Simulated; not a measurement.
## Lattice dynamics of KCaF3 (Pm-3m)

Aim: the vibrations of KCaF3 (Pm-3m), their spectra, and whether the structure is stable.

Method: DFT PBEsol, scalar-relativistic, plane waves, PAW; PAW set soft_1.

**1. Starting point**

The structure is cubic, space group Pm-3m (No. 221). The conventional cell has a = 4.482 Å, b = 4.482 Å, c = 4.482 Å, α = 90.00°, β = 90.00°, γ = 90.00°. Nearest to K lie 12 F at 3.17 Å. Nearest to Ca lie 6 F at 2.24 Å. F has 2 Ca at 2.24 Å and 4 K at 3.17 Å nearest. Farther neighbours and most contacts between anions are not listed.

**2. Bringing the structure to rest**

The cell and atoms are relaxed, since residual forces and stress would shift the frequencies.

Input file input.yaml:

```yaml
crystal:
  lattice:
    - [4.481726, 0.0, 0.0]
    - [0.0, 4.481726, 0.0]
    - [0.0, 0.0, 4.481726]
  atoms:
    - { symbol: K, position: [0.5, 0.5, 0.5] }
    - { symbol: Ca, position: [0.0, 0.0, 0.0] }
    - { symbol: F, position: [0.0, 0.5, 0.0] }
    - { symbol: F, position: [0.0, 0.0, 0.5] }
    - { symbol: F, position: [0.5, 0.0, 0.0] }
kpoints:
  mp_grid: { grid: [6, 6, 6] }
hamiltonian:
  xc: pbesol
  pseudopotentials: { kind: paw, paw: { folder: soft_1 }, xc_functional: pbe }
scf:
  occupations: { method: gaussian, width: 0.02 }
output:
  forces: true
  stress: true
  eigenvalues: true
relax:
  adjacent_minimum: "off"
  f_tol: 0.005
  max_steps: 80
  cell: { stress_tol: 0.05 }
```

Launch:

```sh
dft run input.yaml --threads 4 --pin off --max-ram 10240MiB --backend cpu --events-out ev --progress --plain --runs-dir out
```

Numbers of over 12 decimals in the logs are rounded to 6 here.

Output:

```text
Engine: dft, aarch64-unknown-linux-gnu
Pseudopotentials: kind: paw
Pseudopotential: K, paw, valence charge 9, recommended cutoff 420 eV (normal), soft_1/K.paw
Pseudopotential: Ca, paw, valence charge 10, recommended cutoff 420 eV (normal), soft_1/Ca.paw
Pseudopotential: F, paw, valence charge 7, recommended cutoff 420 eV (normal), soft_1/F.paw
Functional definition: PBEsol
  exchange = pbesol_x
  correlation = pbesol_c
Crystal: 5 atoms, lattice volume = 90.019 Å³
Basis set: ecut = 420 eV, 1791 PW (Γ), exchange–correlation on 60×60×60 points (8 copies of the dense FFT grid, shifted against one another)
Bands: 25, of which v1, the nominal top of the filled ones, is band 20 counted from 1 (19 counted from 0)
Symmetry: 48 space group operations
Space group: Pm-3m (ITA 221), of the structure as read, at distance tolerance 4.5e-5 Å
k-points: 20 of 216
Non-local potential: K, projectors of the file, l = 0: 3, l = 1: 2, l = 2: 2
Non-local potential: Ca, projectors of the file, l = 0: 3, l = 1: 2, l = 2: 2
Non-local potential: F, projectors of the file, l = 0: 2, l = 1: 2, l = 2: 1
PAW form: soft (Blöchl's): semilocal exchange-correlation on the pseudo side does not see the compensation charge
PAW frozen core: K, regenerated for the run's functional, and the local potential with it (the file was generated under x = pbe(κ = 0.804, μ = 0.219515), c = pbe(β = 0.066725))
PAW frozen core: Ca, regenerated for the run's functional, and the local potential with it (the file was generated under x = pbe(κ = 0.804, μ = 0.219515), c = pbe(β = 0.066725))
PAW frozen core: F, regenerated for the run's functional, and the local potential with it (the file was generated under x = pbe(κ = 0.804, μ = 0.219515), c = pbe(β = 0.066725))
PAW one-centre angular grid: K, 110 points (default); XC on 64 Gauss nodes
PAW one-centre angular grid: Ca, 110 points (default); XC on 64 Gauss nodes
PAW one-centre angular grid: F, 110 points (default); XC on 64 Gauss nodes
Initial density: superposition of atomic densities (chi_scale 0.1, normalization cell, long waves kept (reshape's long-wave potential 0.01 eV rms))
Initial wavefunctions: pseudopotential atomic-orbital guess
Functional: x = pbesol(κ = 0.804, μ = 0.123457), c = pbesol(β = 0.046)
SCF iter   1: F=—  HF=-5726.783919 eV  |F-HF|=—  |Δ(HF+E_count)|=         —  Δρ=1.80e-1  dr2=2.67e1  ethr=3.10e-3  ⟨swp⟩=10.4  Hψ=3128  notcnv=0
preconditioner: auto → Resta (q_TF=auto, 2.383 Å⁻¹)  ε∞=4.0  [insulator: Δε(μ)=2.991 eV  Ē_g=12.304 eV  σ=0.020 eV  W_gap=1.00  n_scr=18 (ndim 8)  ℏωp=21.4 eV  f_vac=0.000  D(μ)=0.00/eV (n_scr^D=0)  ε∞_Penn≈4.0]
SCF iter   2: F=—  HF=-5720.741284 eV  |F-HF|=—  |Δ(HF+E_count)|=    6.04e0  Δρ=7.85e-2  dr2=3.35e0  ethr=3.10e-3  ⟨swp⟩=5.0  Hψ=1525  notcnv=0  defer=21
SCF iter   3: F=—  HF=-5719.967222 eV  |F-HF|=—  |Δ(HF+E_count)|=   7.74e-1  Δρ=2.11e-2  dr2=5.53e-1  ethr=3.10e-3  ⟨swp⟩=2.2  Hψ=1033  notcnv=0  defer=20
SCF iter   4: F=—  HF=-5719.842572 eV  |F-HF|=—  |Δ(HF+E_count)|=   1.25e-1  Δρ=6.76e-3  dr2=5.02e-2  ethr=1.38e-3  ⟨swp⟩=3.1  Hψ=1038  notcnv=0  defer=20
SCF iter   5: F=—  HF=-5719.845829 eV  |F-HF|=—  |Δ(HF+E_count)|=   3.26e-3  Δρ=1.34e-3  dr2=1.43e-3  ethr=1.25e-4  ⟨swp⟩=4.0  Hψ=1065  notcnv=0  defer=20
SCF iter   6: F=—  HF=-5719.847333 eV  |F-HF|=—  |Δ(HF+E_count)|=   1.50e-3  Δρ=4.15e-4  dr2=1.97e-4  ethr=3.58e-6  ⟨swp⟩=2.9  Hψ=916  notcnv=0  defer=20
SCF iter   7: F=—  HF=-5719.847517 eV  |F-HF|=—  |Δ(HF+E_count)|=   1.84e-4  Δρ=7.31e-5  dr2=1.11e-5  ethr=4.93e-7  ⟨swp⟩=2.2  Hψ=756  notcnv=0  defer=20
SCF iter   8: F=—  HF=-5719.848594 eV  |F-HF|=—  |Δ(HF+E_count)|=   1.08e-3  Δρ=3.14e-5  dr2=8.97e-7  ethr=2.77e-8  ⟨swp⟩=2.0  Hψ=903  notcnv=0  defer=20
SCF iter   9: F=-5719.848595 eV  HF=-5719.848595 eV  |F-HF|=7.27e-9  |Δ(HF+E_count)|=   5.45e-7  Δρ=6.73e-6  dr2=3.85e-8  ethr=2.50e-10  ⟨swp⟩=11.3  Hψ=2749  notcnv=0
SCF 1 converged in 9 iterations: F = -5719.848595 eV  dr2 = 3.85e-8
  greatest PAW one-centre occupation: 0.996 electrons in one spin orbital (limit 2), on the Ca atom at site 1 (counted from 0), in its partial waves of l = 0
relax step   1: F+E_penalty+E_count = -5719.84859454 eV  Δ(F+E_penalty+E_count) = +0.000e0 eV  max|allowed force component| = 2.397e-29 eV/Å  Δτ_max = 0.0000 Å  P = -2.362 GPa  Ω = 90.019 Å³  (9 SCF iters, dr2 threshold 1.00e-7 eV, accepted)
Crystal: 5 atoms, lattice volume = 86.678 Å³
Basis set: ecut = 420 eV, 1743 PW (Γ), exchange–correlation on 60×60×60 points (8 copies of the dense FFT grid, shifted against one another)
Initial density: handed on by an earlier stage of this run
Initial wavefunctions: those handed on with the density
iter 1 solved again at ethr=3.02e-5 eV; its pass at ethr=3.10e-3 eV (dr2=1.21e-2 eV) is discarded
SCF iter   1: F=—  HF=-5719.888419 eV  |F-HF|=—  |Δ(HF+E_count)|=         —  Δρ=3.18e-3  dr2=1.24e-2  ethr=3.02e-5  ⟨swp⟩=1.1  Hψ=2817  notcnv=0
preconditioner: auto → Resta (q_TF=auto, 2.398 Å⁻¹)  ε∞=2.9  [insulator: Δε(μ)=6.123 eV  Ē_g=17.258 eV  σ=0.020 eV  W_gap=1.00  n_scr=18 (ndim 8)  ℏωp=23.9 eV  f_vac=0.086  D(μ)=0.00/eV (n_scr^D=0)  ε∞_Penn≈2.9]
SCF iter   2: F=—  HF=-5719.884424 eV  |F-HF|=—  |Δ(HF+E_count)|=   3.99e-3  Δρ=1.89e-3  dr2=2.28e-3  ethr=3.02e-5  ⟨swp⟩=2.6  Hψ=871  notcnv=0
SCF iter   3: F=—  HF=-5719.883749 eV  |F-HF|=—  |Δ(HF+E_count)|=   6.75e-4  Δρ=7.04e-4  dr2=6.40e-4  ethr=5.71e-6  ⟨swp⟩=2.7  Hψ=894  notcnv=0
SCF iter   4: F=—  HF=-5719.883569 eV  |F-HF|=—  |Δ(HF+E_count)|=   1.81e-4  Δρ=1.49e-4  dr2=2.51e-5  ethr=1.60e-6  ⟨swp⟩=2.1  Hψ=901  notcnv=0
SCF iter   5: F=—  HF=-5719.884408 eV  |F-HF|=—  |Δ(HF+E_count)|=   8.40e-4  Δρ=3.52e-5  dr2=1.38e-6  ethr=6.28e-8  ⟨swp⟩=2.0  Hψ=900  notcnv=0
SCF iter   6: F=-5719.884410 eV  HF=-5719.884410 eV  |F-HF|=5.50e-8  |Δ(HF+E_count)|=   1.56e-6  Δρ=7.73e-6  dr2=4.87e-8  ethr=1.25e-9  ⟨swp⟩=6.5  Hψ=2271  notcnv=0
SCF 2 converged in 6 iterations: F = -5719.884410 eV  dr2 = 4.87e-8
relax step   2: F+E_penalty+E_count = -5719.88440999 eV  Δ(F+E_penalty+E_count) = -3.582e-2 eV  max|allowed force component| = 1.004e-29 eV/Å  Δτ_max = 0.0000 Å  P = -0.538 GPa  Ω = 86.678 Å³  energy of the carried Pulay correction = +4.978e-3 eV  (6 SCF iters, dr2 threshold 5.00e-7 eV, accepted)
Crystal: 5 atoms, lattice volume = 85.739 Å³
iter 1 solved again at ethr=2.19e-6 eV; its pass at ethr=3.10e-3 eV (dr2=8.74e-4 eV) is discarded
SCF iter   1: F=—  HF=-5719.886944 eV  |F-HF|=—  |Δ(HF+E_count)|=         —  Δρ=9.02e-4  dr2=9.99e-4  ethr=2.19e-6  ⟨swp⟩=2.1  Hψ=2775  notcnv=0
preconditioner: auto → Resta (q_TF=auto, 2.403 Å⁻¹)  ε∞=2.9  [insulator: Δε(μ)=6.227 eV  Ē_g=17.342 eV  σ=0.020 eV  W_gap=1.00  n_scr=18 (ndim 8)  ℏωp=24.1 eV  f_vac=0.088  D(μ)=0.00/eV (n_scr^D=0)  ε∞_Penn≈2.9]
SCF iter   2: F=—  HF=-5719.886621 eV  |F-HF|=—  |Δ(HF+E_count)|=   3.23e-4  Δρ=5.41e-4  dr2=1.92e-4  ethr=2.19e-6  ⟨swp⟩=2.0  Hψ=858  notcnv=0
SCF iter   3: F=—  HF=-5719.887333 eV  |F-HF|=—  |Δ(HF+E_count)|=   7.12e-4  Δρ=1.98e-4  dr2=5.26e-5  ethr=4.79e-7  ⟨swp⟩=2.2  Hψ=745  notcnv=0
SCF iter   4: F=—  HF=-5719.887319 eV  |F-HF|=—  |Δ(HF+E_count)|=   1.44e-5  Δρ=4.44e-5  dr2=2.13e-6  ethr=1.32e-7  ⟨swp⟩=2.1  Hψ=772  notcnv=0
SCF iter   5: F=-5719.887320 eV  HF=-5719.887320 eV  |F-HF|=8.96e-8  |Δ(HF+E_count)|=   1.05e-6  Δρ=8.97e-6  dr2=1.01e-7  ethr=1.25e-9  ⟨swp⟩=6.2  Hψ=2274  notcnv=0
SCF 3 converged in 5 iterations: F = -5719.887320 eV  dr2 = 1.01e-7
relax step   3: F+E_penalty+E_count = -5719.88731977 eV  Δ(F+E_penalty+E_count) = -2.910e-3 eV  max|allowed force component| = 5.483e-30 eV/Å  Δτ_max = 0.0000 Å  P = +0.040 GPa  Ω = 85.739 Å³  energy of the carried Pulay correction = +6.412e-3 eV  (5 SCF iters, dr2 threshold 5.00e-7 eV, accepted)
[...]
relax step   4: F+E_penalty+E_count = -5719.88292102 eV  Δ(F+E_penalty+E_count) = +4.399e-3 eV  max|allowed force component| = 5.640e-30 eV/Å  Δτ_max = 0.0000 Å  P = -0.093 GPa  Ω = 85.739 Å³  stress off target by 9.33e-2 GPa  SCF on the basis re-selected at this cell (its energy is not comparable with the rows above)  (6 SCF iters)
[...]
relax step   5: F+E_penalty+E_count = -5719.88318837 eV  Δ(F+E_penalty+E_count) = -2.673e-4 eV  max|allowed force component| = 4.378e-30 eV/Å  Δτ_max = 0.0000 Å  P = +0.002 GPa  Ω = 85.589 Å³  energy of the carried Pulay correction = +2.246e-4 eV  (5 SCF iters, dr2 threshold 2.17e-8 eV, accepted)
iter 1 solved again at ethr=1.30e-7 eV; its pass at ethr=3.10e-3 eV (dr2=5.22e-5 eV) is discarded
SCF iter   1: F=—  HF=-5719.882136 eV  |F-HF|=—  |Δ(HF+E_count)|=         —  Δρ=2.45e-5  dr2=9.28e-8  ethr=1.30e-7  ⟨swp⟩=3.3  Hψ=4044  notcnv=0
preconditioner: auto → Resta (q_TF=auto, 2.403 Å⁻¹)  ε∞=2.9  [insulator: Δε(μ)=6.257 eV  Ē_g=17.364 eV  σ=0.020 eV  W_gap=1.00  n_scr=18 (ndim 8)  ℏωp=24.1 eV  f_vac=0.088  D(μ)=0.00/eV (n_scr^D=0)  ε∞_Penn≈2.9]
SCF iter   2: F=—  HF=-5719.882894 eV  |F-HF|=—  |Δ(HF+E_count)|=   7.58e-4  Δρ=9.75e-6  dr2=2.67e-8  ethr=2.32e-10  ⟨swp⟩=3.0  Hψ=1167  notcnv=0
SCF iter   3: F=—  HF=-5719.882894 eV  |F-HF|=—  |Δ(HF+E_count)|=   1.01e-8  Δρ=6.25e-6  dr2=8.96e-9  ethr=6.67e-11  ⟨swp⟩=1.0  Hψ=500  notcnv=0
SCF iter   4: F=—  HF=-5719.882894 eV  |F-HF|=—  |Δ(HF+E_count)|=   9.29e-9  Δρ=1.39e-6  dr2=1.03e-9  ethr=2.24e-11  ⟨swp⟩=2.0  Hψ=859  notcnv=0
SCF iter   5: F=—  HF=-5719.882894 eV  |F-HF|=—  |Δ(HF+E_count)|=  2.16e-10  Δρ=3.34e-7  dr2=5.31e-11  ethr=2.57e-12  ⟨swp⟩=2.0  Hψ=752  notcnv=0
SCF iter   6: F=-5719.882894 eV  HF=-5719.882894 eV  |F-HF|=1.09e-11  |Δ(HF+E_count)|=  3.18e-11  Δρ=1.31e-7  dr2=7.93e-12  ethr=1.00e-12  ⟨swp⟩=3.6  Hψ=1411  notcnv=0
SCF 6 converged in 6 iterations: F = -5719.882894 eV  dr2 = 7.93e-12
relax step   6: F+E_penalty+E_count = -5719.88289399 eV  Δ(F+E_penalty+E_count) = +2.944e-4 eV  max|allowed force component| = 8.967e-30 eV/Å  Δτ_max = 0.0000 Å  P = -0.002 GPa  Ω = 85.589 Å³  stress off target by 2.20e-3 GPa  SCF on the basis re-selected at this cell (its energy is not comparable with the rows above)  (6 SCF iters)
basis re-selected at this cell: Δ(F+E_penalty+E_count) = +2.944e-4 eV, ΔP = -0.004 GPa vs the last step (what re-selecting the basis moved, of the pressure what is left beyond the Pulay correction that the steps carried, after the strain that the cell walked since its last selection, with what the two solves' SCF thresholds leave and, on support functions, any second-order correction that the steps lacked; it is no m [...]
SCF converged after 6 iterations
Free energy (F): -5719.882894 eV
Harris-Foulkes:  -5719.882894 eV  (|F-HF|=1.09e-11)
Internal energy: -5719.882894 eV  (E = F + TS)
E sigma→0 (E₀):  -5719.882894 eV
Fermi energy:    4.552255 eV
--- Per-component energies (eV) ---
  E_band       = -350.271021
  E_kinetic    = 1103.342477
  E_local      = -3196.046609  (includes V_loc(G=0)·N_el)
  E_nonlocal   = 367.023649
  E_hartree    = 1156.988407
  E_xc         = -490.259374
  E_vxc        = -618.863406  (∫ρ·V_xc dr)
  E_paw        = -2199.687523  (= ΣΔE_a)
  E_vpaw       = -319.705993  (= ΣTr[D̂ρ^β])
  E_aug_tail   = 0.002063  (compensation charges beyond the density's cutoff)
  E_ewald      = -2461.599992
  E_core_change = 0.354008  (= ΣΔE_core)
  E_smearing   = -0.000000  (= −TS)
  E_closure    = 0.000000  (closes the sum)
  Σ components = -5719.882894   (vs F -5719.882894, Δ=0.00e0)
--- Forces (eV/Å), atoms counted from 1 ---
  atom   1  K      0.00000000     0.00000000     0.00000000
  atom   2  Ca     0.00000000     0.00000000    -0.00000000
  atom   3  F      0.00000000     0.00000000    -0.00000000
  atom   4  F     -0.00000000    -0.00000000     0.00000000
  atom   5  F      0.00000000    -0.00000000    -0.00000000
  max |Σ_I F_I| component: 1.83e-29 eV/Å
--- Stress (GPa, compression-positive) ---
       -0.002203      -0.000000       0.000000
       -0.000000      -0.002203      -0.000000
        0.000000      -0.000000      -0.002203
  P = ⅓ Tr σ = -0.0022 GPa (-0.022 kbar)
--- Band table (eV; the first three rows and the last of 20) ---
  k-point 0: bands = [... 16 lower, 1.0102, 1.2757, 1.2757, 1.2757, 7.6805, 10.4088, 10.4088, 10.4088, ... 1 higher]
  k-point 1: bands = [... 16 lower, 0.9754, 1.0143, 1.2528, 1.2528, 8.0472, 10.4940, 10.5978, 10.5978, ... 1 higher]
  k-point 2: bands = [... 16 lower, 0.8447, 0.9065, 1.2177, 1.2177, 8.9609, 10.6926, 10.8502, 11.0299, ... 1 higher]
  k-point 19: bands = [... 16 lower, 0.0638, 1.4239, 1.4239, 1.4239, 11.2484, 11.2484, 11.2484, 11.7269, ... 1 higher]
--- Relaxed structure (4 steps of the walk, 4 accepted, 2 SCFs on fresh bases) ---
  F+E_penalty+E_count = -5719.88289399 eV   max|allowed force component| = 8.967e-30 eV/Å   (the final SCF, on the basis selected at the relaxed cell)
  cell:  # Å, volume = 85.5889 Å³
    - [4.406961, 0, 0]
    - [0, 4.406961, 0]
    - [0, 0.0, 4.406961]
  atoms:
    - { symbol: K, position: [0.5, 0.5, 0.5] }
    - { symbol: Ca, position: [0, 0, 0] }
    - { symbol: F, position: [0, 0.5, 0] }
    - { symbol: F, position: [0, 0, 0.5] }
    - { symbol: F, position: [0.5, 0, 0] }
```

Wall time 5 s (4 threads of Arm Neoverse V1, shared host); peak memory 0.38 GiB.

Relaxation path:

```tsv
step	energy less that of the first step (eV)	largest force component (eV/Å)	pressure (GPa)	volume (Å³)
1	0.0000	0.0000	-2.36	90.02
2	-0.0358	0.0000	-0.54	86.68
3	-0.0387	0.0000	0.04	85.74
4*	-0.0343	0.0000	-0.09	85.74
5	-0.0346	0.0000	0.00	85.59
6*	-0.0343	0.0000	0.00	85.59
```

Relaxation steps marked * repeat the geometry before them on a plane-wave basis chosen anew for their cell, so energy and pressure can jump there.

The run keeps the 48 symmetry operations that it works with, so distortions that break them were not tested.

```tsv
conventional cell, symmetrised	before	after	change
a (Å)	4.482	4.407	-1.7 %
b (Å)	4.482	4.407	-1.7 %
c (Å)	4.482	4.407	-1.7 %
volume (Å³/atom)	18.00	17.12	-4.9 %
```

This step gave:

- pressure: -0.002203 GPa
- gap on the k-mesh: 6.257 eV
- volume per atom: 17.12 Å³
- direct gap on mesh: 6.405 eV

In this step the volume went from 18.00 to 17.12 Å³/atom.

**3. Relaxing to small forces for the phonons**

Phonons need a cell at rest on their own settings, so the relaxation is repeated with tight tolerances on forces and stress on the k mesh and occupations of the first response run.

input.yaml, the sections that differ from step 2:

```yaml
crystal:
  lattice:
    - [4.4069609864, 0.0, 0.0]
    - [0.0, 4.4069609864, 0.0]
    - [0.0, 0.0, 4.4069609864]
  atoms:
    - { symbol: K, position: [0.5, 0.5, 0.5] }
    - { symbol: Ca, position: [0.0, 0.0, 0.0] }
    - { symbol: F, position: [0.0, 0.5, 0.0] }
    - { symbol: F, position: [0.0, 0.0, 0.5] }
    - { symbol: F, position: [0.5, 0.0, 0.0] }
kpoints:
  mp_grid: { grid: [8, 8, 8] }
scf:
  occupations: { method: fixed }
relax:
  adjacent_minimum: "off"
  f_tol: 0.001
  max_steps: 60
  cell: { stress_tol: 0.01 }
# hamiltonian, output: as in step 2
```

Output:

```text
[...]
Crystal: 5 atoms, lattice volume = 85.589 Å³
Basis set: ecut = 420 eV, 1743 PW (Γ), exchange–correlation on 60×60×60 points (8 copies of the dense FFT grid, shifted against one another)
Bands: 25, of which v1, the nominal top of the filled ones, is band 20 counted from 1 (19 counted from 0)
Symmetry: 48 space group operations
[...]
k-points: 35 of 512
[...]
--- Relaxed structure (1 steps of the walk, 1 accepted, 1 SCFs on fresh bases) ---
[...]
cell:  # Å, volume = 85.5889 Å³
    - [4.4069609864, 0.0, 0.0]
    - [0.0, 4.4069609864, 0.0]
    - [0.0, 0.0, 4.4069609864]
  atoms:
    - { symbol: K, position: [0.500000, 0.500000, 0.500000] }
    - { symbol: Ca, position: [0.0, 0.0, 0.0] }
    - { symbol: F, position: [0.0, 0.500000, 0.0] }
    - { symbol: F, position: [0.0, 0.0, 0.500000] }
    - { symbol: F, position: [0.500000, 0.0, 0.0] }
[key lines of the parts left out:]
SCF converged after 7 iterations
Free energy (F): -5719.882933 eV
Fermi energy:    1.423915 eV
P = ⅓ Tr σ = -0.0017 GPa (-0.017 kbar)
```

The job ended after 3.1 s (4 threads; peak memory 0.4 GiB; 11 s of CPU time).

Little changed from the start: no atom moved by 0.005 Å and no cell edge by 0.1 %.

This step gave:

* pressure: -0.001730 GPa

The forces vanish by symmetry and the pressure is -0.002 GPa, within the tolerances set. The cell now holds 17.12 Å³/atom.

[end of part 1 of 3]

[Logs are printed without paths, hosts, clocks, repeated set-up lines and the standing remarks that a program may print on its own settings, such as how far it seeks lower states.]

[Hosts, paths, dates, database ids (printed as entryN), source tags and the programs' standing remarks are cut or masked in the printed files.]
